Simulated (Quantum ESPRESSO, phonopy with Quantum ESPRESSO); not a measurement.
# ZrO2 (Cubic zirconia): two roads to the force constants, part 2 of 4

Do displaced supercells give the phonons of ZrO2 (Cubic zirconia) that linear response gives?

Quantum ESPRESSO 7.5; DFT LDA, scalar-relativistic, plane waves, PseudoDojo norm-conserving pseudopotentials.

So far. Step 2 (A first look): A gap of 3.3 eV opens on this mesh, so the crystal is taken as an insulator; the start stands at -7.0 GPa. Step 4 (Ground state): The cell stands at -0.043 GPa, close enough for phonons. The relaxed cell has a = 5.024 Å (conventional setting).

The database entry behind the starting cell differs from later determinations by our own check (about 0.5 % short), so it need not match the best structure at ambient conditions.

## Step 5: Phonons on a q mesh

Linear response treats each wavevector in the unit cell, with no supercell; the 2×2×2 mesh fixes the range of the force constants to be had.

File ph.in:

```
phonons
&INPUTPH
  prefix = 'x'
  outdir = './tmp'
  fildyn = 'x.dyn'
  tr2_ph = 1.0d-18
  epsil  = .true.
  ldisp  = .true.
  nq1    = 2
  nq2    = 2
  nq3    = 2
/
```

Command:

```bash
$ OMP_NUM_THREADS=1 mpirun -n 4 ph.x -nk 4 -in ph.in > ph.out
```

Numbers of over 12 decimals in the logs are rounded to 6 here.

Log:

```text
[banners, grids, parts of the stress and lines that vanish by symmetry left out]
[banner, memory and clock lines left out]
Program PHONON v.7.5

[...]
Exchange-correlation= PW
                           (   1   4   0   0   0   0   0)
[...]
(   3 q-points):
[...]
kinetic-energy cut-off    =      84.0000  Ry
     charge density cut-off    =     336.0000  Ry
     convergence threshold     =      1.0E-18
[...]
Exchange-correlation= PW
                           (   1   4   0   0   0   0   0)
[...]
q = (   0.0000000   0.0000000   0.0000000 )
     49 Sym.Ops. (with q -> -q+G )
     G cutoff =  767.2360  (  22219 G-vectors)     FFT grid: ( 40, 40, 40)
     number of k points=    29
[...]
Mode symmetry, O_h (m-3m)  point group:
[...]
Dielectric constant
[...]
End of electric fields calculation
          Dielectric constant in cartesian axis
          (       5.770386386      -0.000000000      -0.000000000 )
          (       0.000000000       5.770386386       0.000000000 )
          (      -0.000000000       0.000000000       5.770386386 )
          Effective charges (d Force / dE) in cartesian axis without acoustic sum rule applied (asr)
           atom    1  Zr    Mean Z*:        5.74223
      Ex  (        5.74223       -0.00000       -0.00000 )
      Ey  (       -0.00000        5.74223       -0.00000 )
      Ez  (       -0.00000       -0.00000        5.74223 )
           atom    2  O     Mean Z*:       -2.87101
      Ex  (       -2.87101       -0.00000        0.00000 )
      Ey  (       -0.00000       -2.87101        0.00000 )
      Ez  (        0.00000        0.00000       -2.87101 )
           atom    3  O     Mean Z*:       -2.87101
      Ex  (       -2.87101       -0.00000        0.00000 )
      Ey  (        0.00000       -2.87101        0.00000 )
      Ez  (        0.00000        0.00000       -2.87101 )
          Effective charges Sum: Mean:        0.00020
[...]
Effective charges (d Force / dE) in cartesian axis with asr applied:
           atom    1  Zr    Mean Z*:        5.74216
[...]
atom    2  O     Mean Z*:       -2.87108
[...]
atom    3  O     Mean Z*:       -2.87108
[...]
Representation #   1 modes #   1   2   3
[...]
End of self-consistent calculation
     Convergence has been achieved
     Representation #   2 modes #   4   5   6
[...]
End of self-consistent calculation
     Convergence has been achieved
     Representation #   3 modes #   7   8   9
[...]
End of self-consistent calculation
     Convergence has been achieved
[...]
Dielectric constant in cartesian axis
          (       5.770386386      -0.000000000      -0.000000000 )
          (       0.000000000       5.770386386       0.000000000 )
          (      -0.000000000       0.000000000       5.770386386 )
          Effective charges (d Force / dE) in cartesian axis without acoustic sum rule applied (asr)
           atom    1  Zr    Mean Z*:        5.74223
      Ex  (        5.74223       -0.00000       -0.00000 )
      Ey  (       -0.00000        5.74223       -0.00000 )
      Ez  (       -0.00000       -0.00000        5.74223 )
           atom    2  O     Mean Z*:       -2.87101
      Ex  (       -2.87101       -0.00000        0.00000 )
      Ey  (       -0.00000       -2.87101        0.00000 )
      Ez  (        0.00000        0.00000       -2.87101 )
           atom    3  O     Mean Z*:       -2.87101
      Ex  (       -2.87101       -0.00000        0.00000 )
      Ey  (        0.00000       -2.87101        0.00000 )
      Ez  (        0.00000        0.00000       -2.87101 )
          Effective charges Sum: Mean:        0.00020
[...]
Effective charges (d Force / dE) in cartesian axis with asr applied:
           atom    1  Zr    Mean Z*:        5.74216
[...]
atom    2  O     Mean Z*:       -2.87108
[...]
atom    3  O     Mean Z*:       -2.87108
[...]
Effective charges (d P / du) in cartesian axis
[...]
q = (    0.000000000   0.000000000   0.000000000 )
[...]
freq (    1) =       0.039035 [THz] =       1.302081 [cm-1]
     freq (    2) =       0.039035 [THz] =       1.302081 [cm-1]
     freq (    3) =       0.039035 [THz] =       1.302081 [cm-1]
     freq (    4) =       7.944399 [THz] =     264.996632 [cm-1]
     freq (    5) =       7.944399 [THz] =     264.996632 [cm-1]
     freq (    6) =       7.944399 [THz] =     264.996632 [cm-1]
     freq (    7) =      17.472163 [THz] =     582.808629 [cm-1]
     freq (    8) =      17.472163 [THz] =     582.808629 [cm-1]
     freq (    9) =      17.472163 [THz] =     582.808629 [cm-1]
[...]
Mode symmetry, O_h (m-3m)  point group:
     freq (   1-   3) =          1.3  [cm-1]   --> T_1u G_15  G_4- I
     freq (   4-   6) =        265.0  [cm-1]   --> T_1u G_15  G_4- I
     freq (   7-   9) =        582.8  [cm-1]   --> T_2g G_25' G_5+ R
[...]
Mode symmetry, D_3d (-3m)  point group:
[...]
Representation #   1 mode #   1
[...]
End of self-consistent calculation
     Convergence has been achieved
     Representation #   2 modes #   2   3
[...]
Convergence has been achieved
     Representation #   3 mode #   4
[...]
Convergence has been achieved
     Representation #   4 mode #   5
[...]
Convergence has been achieved
     Representation #   5 modes #   6   7
[...]
Convergence has been achieved
     Representation #   6 modes #   8   9
[...]
Convergence has been achieved
[...]
q = (    0.500000000  -0.500000000   0.500000000 )
[...]
freq (    1) =       3.822912 [THz] =     127.518602 [cm-1]
     freq (    2) =       3.822912 [THz] =     127.518602 [cm-1]
     freq (    3) =       8.046647 [THz] =     268.407255 [cm-1]
     freq (    4) =      12.288851 [THz] =     409.911930 [cm-1]
     freq (    5) =      12.288851 [THz] =     409.911930 [cm-1]
[...]
Mode symmetry, D_3d (-3m)  point group:
     freq (   1-   2) =        127.5  [cm-1]   --> E_u  L_3'
     freq (   3-   3) =        268.4  [cm-1]   --> A_2u L_2'
     freq (   4-   5) =        409.9  [cm-1]   --> E_u  L_3'
     freq (   6-   6) =        517.1  [cm-1]   --> A_2u L_2'
     freq (   7-   8) =        517.6  [cm-1]   --> E_g  L_3
     freq (   9-   9) =        595.9  [cm-1]   --> A_1g L_1
[...]
Mode symmetry, D_4h(4/mmm) point group:
[...]
Representation #   1 mode #   1
[...]
Convergence has been achieved
     Representation #   2 modes #   2   3
[...]
Convergence has been achieved
     Representation #   3 mode #   4
[...]
Convergence has been achieved
     Representation #   4 mode #   5
[...]
Convergence has been achieved
     Representation #   5 modes #   6   7
[...]
End of self-consistent calculation
     Convergence has been achieved
     Representation #   6 modes #   8   9
[...]
End of self-consistent calculation
     Convergence has been achieved
[...]
q = (    0.000000000  -1.000000000   0.000000000 )
[...]
freq (    2) =       4.189736 [THz] =     139.754564 [cm-1]
     freq (    3) =       4.189736 [THz] =     139.754564 [cm-1]
     freq (    4) =       9.624268 [THz] =     321.031012 [cm-1]
     freq (    5) =       9.624268 [THz] =     321.031012 [cm-1]
     freq (    6) =      10.798148 [THz] =     360.187450 [cm-1]
     freq (    7) =      16.923103 [THz] =     564.493956 [cm-1]
     freq (    8) =      16.923103 [THz] =     564.493956 [cm-1]
     freq (    9) =      20.821376 [THz] =     694.526334 [cm-1]
[...]
Mode symmetry, D_4h(4/mmm) point group:
     freq (   1-   1) =       -190.5  [cm-1]   --> B_1u X_2' M_2'
     freq (   2-   3) =        139.8  [cm-1]   --> E_u  X_5' M_5'
     freq (   4-   5) =        321.0  [cm-1]   --> E_g  X_5  M_5
     freq (   6-   6) =        360.2  [cm-1]   --> A_2u X_4' M_4'
     freq (   7-   8) =        564.5  [cm-1]   --> E_u  X_5' M_5'
     freq (   9-   9) =        694.5  [cm-1]   --> A_1g X_1  M_1
```

It took 3.9 min on 4 MPI ranks of AMD EPYC 9R45 (Zen 5), shared host; 16 min of CPU time.

This step gave:

```yaml
miss_of_the_charge_sum_rule: 2.10e-4 e
largest_acoustic_frequency_at_the_zone_centre_before_the_sum_rule: 1.3 cm⁻¹
highest_optical_zone_centre_mode_no_lo_to_term: 582.8 cm⁻¹
lowest_optical_zone_centre_mode: 265 cm⁻¹
mean_high_frequency_dielectric_constant: 5.770
largest_born_charge_in_size_third_of_the_trace: 5.742 e
lowest_mode_on_the_q_mesh_acoustic_ones_at_the_zone_centre_apart: -190.5 cm⁻¹
```

Frequencies (cm⁻¹) at each irreducible wavevector; negative means imaginary. Frequencies by wavevector:

```tsv
q (fractions)	star	mode 1	mode 2	mode 3	mode 4	mode 5	mode 6	mode 7	mode 8	mode 9
0 0 0	1	1.3	1.3	1.3	265	265	265	582.8	582.8	582.8
0 0 -0.5	4	127.5	127.5	268.4	409.9	409.9	517.1	517.6	517.6	595.9
0 -0.5 -0.5	3	-190.5	139.8	139.8	321	321	360.2	564.5	564.5	694.5
```

Born charge (rows field, columns displacement), before the sum rule (e), principal values of the symmetric part by kind of site:

```tsv
atom	atoms with these values	low	middle	high	mean
Zr1	1	5.74	5.74	5.74	5.74
O2	2	-2.87	-2.87	-2.87	-2.87
```

In full for Zr1:

```
5.74 0.00 0.00
0.00 5.74 0.00
0.00 0.00 5.74
```

High-frequency dielectric tensor:

```
5.77 0.00 0.00
0.00 5.77 0.00
0.00 0.00 5.77
```

The acoustic modes at Γ come out as far as 1.3 cm⁻¹ from zero, where they should vanish, a small numerical error; the Born charges miss their sum rule by 2.1e-4 e, which is good.

## Step 6: Fourier transform to real space

The dynamical matrices of the mesh are Fourier-transformed to force constants in real space, after the long-range dipole part is taken out.

File q2r.in:

```
&INPUT
  fildyn = 'x.dyn'
  zasr   = 'crystal'
  flfrc  = 'x.fc'
/
```

Command:

```bash
$ q2r.x < q2r.in > q2r.out
```

Log:

```text
[banners, grids, parts of the stress and lines that vanish by symmetry left out]
[banner, memory and clock lines left out]
Program Q2R v.7.5

  reading grid info from file x.dyn0

  reading force constants from file x.dyn1
 macroscopic fields = T
   5.77039   0.00000  -0.00000
  -0.00000   5.77039   0.00000
[...]
na=            1
[...]
na=            2
[...]
na=            3
[...]
0.00000  -2.87101   0.00000
   0.00000   0.00000  -2.87101
  Norm of the difference between old and new effective charges:    0.000198404
  alpha Ewald:    2.283441
  nqs=            1
 q=   0.00000000  0.00000000  0.00000000
  reading force constants from file x.dyn2
  alpha Ewald:    2.283441
  nqs=            4
 q=   0.50000000 -0.50000000  0.50000000
[...]
reading force constants from file x.dyn3
  alpha Ewald:    2.283441
  nqs=            3
[...]
q=  -1.00000000  0.00000000  0.00000000
 q=   0.00000000  0.00000000  1.00000000

      q-space grid ok, #points =    8

      fft-check success (sum of imaginary terms < 10^-12)
```

The job ended after 0.62 s (1 thread).

## Step 7: Interpolated phonon bands

From the force constants any wavevector is cheap; points of the mesh come back as solved, but for the sum rule and, in polar crystals, the LO-TO term at Γ; the rest is interpolation.

File matdyn.in:

```
&INPUT
  asr              = 'crystal'
  flfrc            = 'x.fc'
  flfrq            = 'x.freq'
  flvec            = 'x.modes'
  q_in_band_form   = .true.
  q_in_cryst_coord = .true.
/
8
  0.0000000   0.0000000   0.0000000  12  ! GAMMA
  0.0000000   0.5000000   0.5000000  12  ! X
 -0.0000000   0.6250000   0.3750000   1  ! U
 -0.3750000   0.3750000  -0.0000000  12  ! K
  0.0000000   0.0000000   0.0000000  12  ! GAMMA
  0.0000000   0.5000000  -0.0000000  12  ! L
 -0.2500000   0.5000000   0.2500000  12  ! W
  0.0000000   0.5000000   0.5000000   1  ! X
```

Command:

```bash
$ matdyn.x -in matdyn.in > matdyn.out
```

Log:

```text
[banner, memory and clock lines left out]
Program MATDYN v.7.5

 mass for atomic type   1 not given; uses mass from file x.fc
 mass for atomic type   2 not given; uses mass from file x.fc
 Norm of the difference between old and new effective charges:    2.76e-18

 Norm of the difference between old and new force-constants:   7.29027e-06
```

It took 0.61 s on 1 thread.

Read from the output:

| Property | Result |
| --- | --- |
| lowest frequency on the path | -190.5 cm⁻¹ |

Matdyn.x, sum rule crystal. Phonon branches along the path, in cm⁻¹:

```tsv
point	branch 1	branch 2	branch 3	branch 4	branch 5	branch 6	branch 7	branch 8	branch 9
Γ	0	0	0	265	265	583	583	583	667
halfway	105	105	262	298	298	401	580	580	682
X	-190	140	140	321	321	360	564	564	694
halfway	-154	141	162	327	329	352	561	568	686
U	88	142	206	304	353	366	547	579	664
jump to K	88	142	206	304	353	366	547	579	664
halfway	133	135	224	287	414	494	500	594	633
Γ	0	0	0	265	265	583	583	583	667
halfway	113	113	191	347	347	546	546	550	633
L	128	128	268	410	410	517	518	518	596
halfway	138	206	262	313	323	456	504	610	617
W	144	197	207	262	262	474	474	632	635
halfway	-110	142	182	294	329	380	542	586	677
X	-190	140	140	321	321	360	564	564	694
```

The phonon branches as a text plot (rows in cm⁻¹):

```
    676 |*****************          *****                    ****
    639 |                 **** *****     *****         ******
    602 |                 **********          *********     **
    565 |*****************         **********      **         ***
    529 |   *             ***    **         *********       **
    492 |    *               ****                 ** *******
    455 |     *               **                    ****** *
    418 |      *            **  *               ****        *
    381 |                 ***    *           ***   **        **
    344 |       * ********        *        **        *        ***
    307 |     ************         *      *           *     *****
    270 |***** * *        *** ************      **************
    234 |     *           *******             **       *** **
    197 |    *           *  ***  *          **       **  **  *
    160 |   *     *   ******** *  *        *        *   ********
    123 |      **********     ******      * ************    *  **
     86 |  * **                   ***   ****
     49 | ***            *          *** *
     12 |**                          ***
    -25 |
    -61 |                                                    *
    -98 |          *
   -135 |               *                                     *
   -172 |           ****                                       **
         Γ           X  U|K            Γ         L        W     X
```

The path dips to 191i cm⁻¹.

## Step 8: Sums over the zone

Sums over the zone need many more wavevectors than were solved, so the interpolation is sampled on a dense mesh.

File matdyn.in:

```
&INPUT
  asr    = 'crystal'
  flfrc  = 'x.fc'
  dos    = .true.
  fldos  = 'x.dos'
  nk1    = 16
  nk2    = 16
  nk3    = 16
  deltaE = 1.0
/
```

Command:

```bash
$ matdyn.x -in matdyn.in > matdyn.out
```

Log:

```text
[banner, memory and clock lines left out]
Program MATDYN v.7.5

 mass for atomic type   1 not given; uses mass from file x.fc
 mass for atomic type   2 not given; uses mass from file x.fc
 Norm of the difference between old and new effective charges:    2.76e-18

 Norm of the difference between old and new force-constants:   7.29027e-06
```

Run time: 13 s. Hardware: 1 thread.

Numbers from this step:

```
share of modes beyond 3i cm⁻¹ on the dense interpolated mesh : 0.0057
```

The phonon density of states has structure finer than the step of the table below, so its rows give means over 20 cm⁻¹, whole bins alone (the curve runs from -191 to 694 cm⁻¹). Peaks (cm⁻¹: height): total 139.5: 0.0594, 264.5: 0.0278, 304.5: 0.0241, 579.5: 0.0381; O 309.5: 0.0174, 579.5: 0.0379; Zr 139.5: 0.0583, 264.5: 0.0206.

Tetrahedra. The phonon density of states by wavenumber; means over each step; values in 1/cm⁻¹/cell:

```tsv
wavenumber (cm⁻¹)	total	O	Zr
-180	7.7e-5	7.7e-5	0
-160	2.7e-4	2.7e-4	0
-140	3.2e-4	3.2e-4	0
-120	3.2e-4	3.2e-4	0
-100	2.8e-4	2.8e-4	0
-80	2.7e-4	2.7e-4	4.0e-6
-60	2.7e-4	2.6e-4	1.0e-5
-40	2.9e-4	2.8e-4	1.7e-5
-20	3.2e-4	2.9e-4	2.7e-5
0	3.5e-4	3.0e-4	4.3e-5
20	4.1e-4	3.2e-4	8.0e-5
40	7.0e-4	4.0e-4	3.1e-4
60	0.00140	5.4e-4	8.6e-4
80	0.00300	8.0e-4	0.00220
100	0.00694	0.00117	0.00576
120	0.0210	0.00158	0.0194
140	0.0377	0.00123	0.0364
160	0.0118	0.00165	0.0102
180	0.0115	0.00245	0.00907
200	0.0118	0.00305	0.00873
220	0.00997	0.00297	0.00700
240	0.0126	0.00456	0.00802
260	0.0214	0.00668	0.0148
280	0.0158	0.00844	0.00734
300	0.0226	0.0159	0.00670
320	0.0206	0.0160	0.00461
340	0.0136	0.0117	0.00188
360	0.0131	0.0113	0.00176
380	0.0119	0.0114	5.3e-4
400	0.0122	0.0119	3.2e-4
420	0.00912	0.00892	2.1e-4
440	0.0103	0.0100	2.4e-4
460	0.00895	0.00876	2.0e-4
480	0.00441	0.00433	8.3e-5
500	0.0115	0.0114	4.6e-5
520	0.0157	0.0157	2.8e-5
540	0.0136	0.0135	3.8e-5
560	0.0155	0.0154	7.8e-5
580	0.0286	0.0285	1.2e-4
600	0.0189	0.0187	2.3e-4
620	0.0158	0.0153	5.8e-4
640	0.0151	0.0142	9.3e-4
660	0.0126	0.0115	0.00108
680	0.00680	0.00652	2.8e-4
```

## Step 9: Zone-centre analysis

A rigid shift of the crystal must cost nothing, but grids and finite bases break this; the acoustic sum rule is imposed before the matrix is diagonalised again. With Born charges the intensities follow, and the static dielectric tensor.

File dynmat.in:

```
&INPUT
  fildyn = 'x.dyn1'
  asr    = 'simple'
  fileig = 'dynmat.eig'
  lperm  = .true.
/
```

Command:

```bash
$ dynmat.x -in dynmat.in > dynmat.out
```

Log:

```text
[banner, memory and clock lines left out]
Program DYNMAT v.7.5

     Reading Dynamical Matrix from file x.dyn1
     ...Force constants read
     ...epsilon and Z* read
     A direction for q was not specified:TO-LO splitting will be absent

     Polarizability (A^3 units)
     multiply by 0.386081 for Clausius-Mossotti correction
        12.036806    0.000000   -0.000000
        -0.000000   12.036806    0.000000
        -0.000000    0.000000   12.036806

     IR activities are in (D/A)^2/amu units

# mode   [cm-1]    [THz]      IR
    1     -0.00   -0.0000    0.0000
    2      0.00    0.0000    0.0000
    3      0.00    0.0000    0.0000
    4    264.98    7.9440   32.1126
    5    264.98    7.9440   32.1126
    6    264.98    7.9440   32.1126
    7    582.80   17.4719    0.0000
    8    582.80   17.4719    0.0000
    9    582.80   17.4719    0.0000

Electronic dielectric permittivity tensor (relative, adimensional)
         5.770386    0.000000   -0.000000
        -0.000000    5.770386    0.000000
        -0.000000    0.000000    5.770386

 ... with zone-center polar mode contributions
        36.532716   -0.000000   -0.000000
        -0.000000   36.532716    0.000000
        -0.000000    0.000000   36.532716

[end of the log left out, with the tail of the file of modes that dynmat.x writes under the same name]
```

Elapsed: 0.61 s, on 1 thread.

Numbers from this step:

| Property | Result |
| --- | --- |
| lowest optical zone-centre mode | 265.0 cm⁻¹ |
| mean static dielectric constant | 36.53 |

Unit eigenvectors of the mass-weighted matrix after the sum rule; no LO-TO term. The modes at Γ (shares of kinetic energy by element, %):

```tsv
mode	frequency (cm⁻¹)	symmetry	Zr %	O %
1	0.0	acoustic	74	26
2	0.0	acoustic	74	26
3	0.0	acoustic	74	26
4	265.0	T1u	26	74
5	265.0	T1u	26	74
6	265.0	T1u	26	74
7	582.8	T2g	0	100
8	582.8	T2g	0	100
9	582.8	T2g	0	100
```

Displacements in mode 5 (265.0 cm⁻¹), the largest set to 1:
```
Zr1  0.03 -0.35  0.16
O2  -0.08  1.00 -0.45
O3  -0.08  1.00 -0.45
```

Displacements in mode 9 (582.8 cm⁻¹), the largest set to 1:
```
Zr1  0.00  0.00  0.00
O2   0.00  0.00  1.00
O3   0.00  0.00 -1.00
```

Degenerate modes summed, no LO-TO term. Lines of the infrared spectrum (strongest = 100):

```tsv
position (cm⁻¹)	lines merged	label	IR intensity, relative
265	3	T1u	100
583	3	T2g	0.0
```

Static dielectric tensor (ions relaxed, fixed cell):

```
36.53  0.00  0.00
 0.00 36.53  0.00
 0.00  0.00 36.53
```

The rule moves no optical mode by more than 0.1 cm⁻¹.

## Step 10: Sum rules set otherwise (asr crystal)

The rule can be imposed in more than one way; the choices should agree where the raw error is small.

File dynmat.in:

```
&INPUT
  fildyn = 'x.dyn1'
  asr    = 'crystal'
  fileig = 'dynmat.eig'
  lperm  = .true.
/
```

Command:

```bash
$ dynmat.x -in dynmat.in > dynmat.out
```

Log:

```text
[banner, memory and clock lines left out]
Program DYNMAT v.7.5

     Reading Dynamical Matrix from file x.dyn1
     ...Force constants read
     ...epsilon and Z* read
     Acoustic Sum Rule: || Z*(ASR) - Z*(orig)|| =    1.984035E-04
     Acoustic Sum Rule: ||dyn(ASR) - dyn(orig)||=    2.062000E-05
     A direction for q was not specified:TO-LO splitting will be absent

     Polarizability (A^3 units)
     multiply by 0.386081 for Clausius-Mossotti correction
        12.036806    0.000000   -0.000000
        -0.000000   12.036806    0.000000
        -0.000000    0.000000   12.036806

     IR activities are in (D/A)^2/amu units

# mode   [cm-1]    [THz]      IR
    1     -0.00   -0.0000    0.0000
    2      0.00    0.0000    0.0000
    3      0.00    0.0000    0.0000
    4    264.98    7.9440   32.1126
    5    264.98    7.9440   32.1126
    6    264.98    7.9440   32.1126
    7    582.81   17.4722    0.0000
    8    582.81   17.4722    0.0000
    9    582.81   17.4722    0.0000

Electronic dielectric permittivity tensor (relative, adimensional)
         5.770386    0.000000   -0.000000
        -0.000000    5.770386    0.000000
        -0.000000    0.000000    5.770386

 ... with zone-center polar mode contributions
        36.532726   -0.000000    0.000000
        -0.000000   36.532726   -0.000000
         0.000000   -0.000000   36.532726

[end of the log left out, with the tail of the file of modes that dynmat.x writes under the same name]
```

Wall time 0.58 s (1 thread).

Zone-centre frequencies as printed; negative means imaginary. Modes:

```tsv
mode	frequency (cm⁻¹)
1	0
2	0
3	0
4	265
5	265
6	265
7	582.8
8	582.8
9	582.8
```

Against the first rule no mode moves by more than 0.1 cm⁻¹.

[end of part 2 of 4]

[Host names and launcher messages were left out of these logs when they were recorded.]

[Logs are printed without paths, hosts, clocks, repeated set-up lines and the standing remarks that a program may print on its own settings, such as how far it seeks lower states.]

[Hosts, paths, dates, database ids (printed as entryN), source tags and the programs' standing remarks are cut or masked in the printed files.]
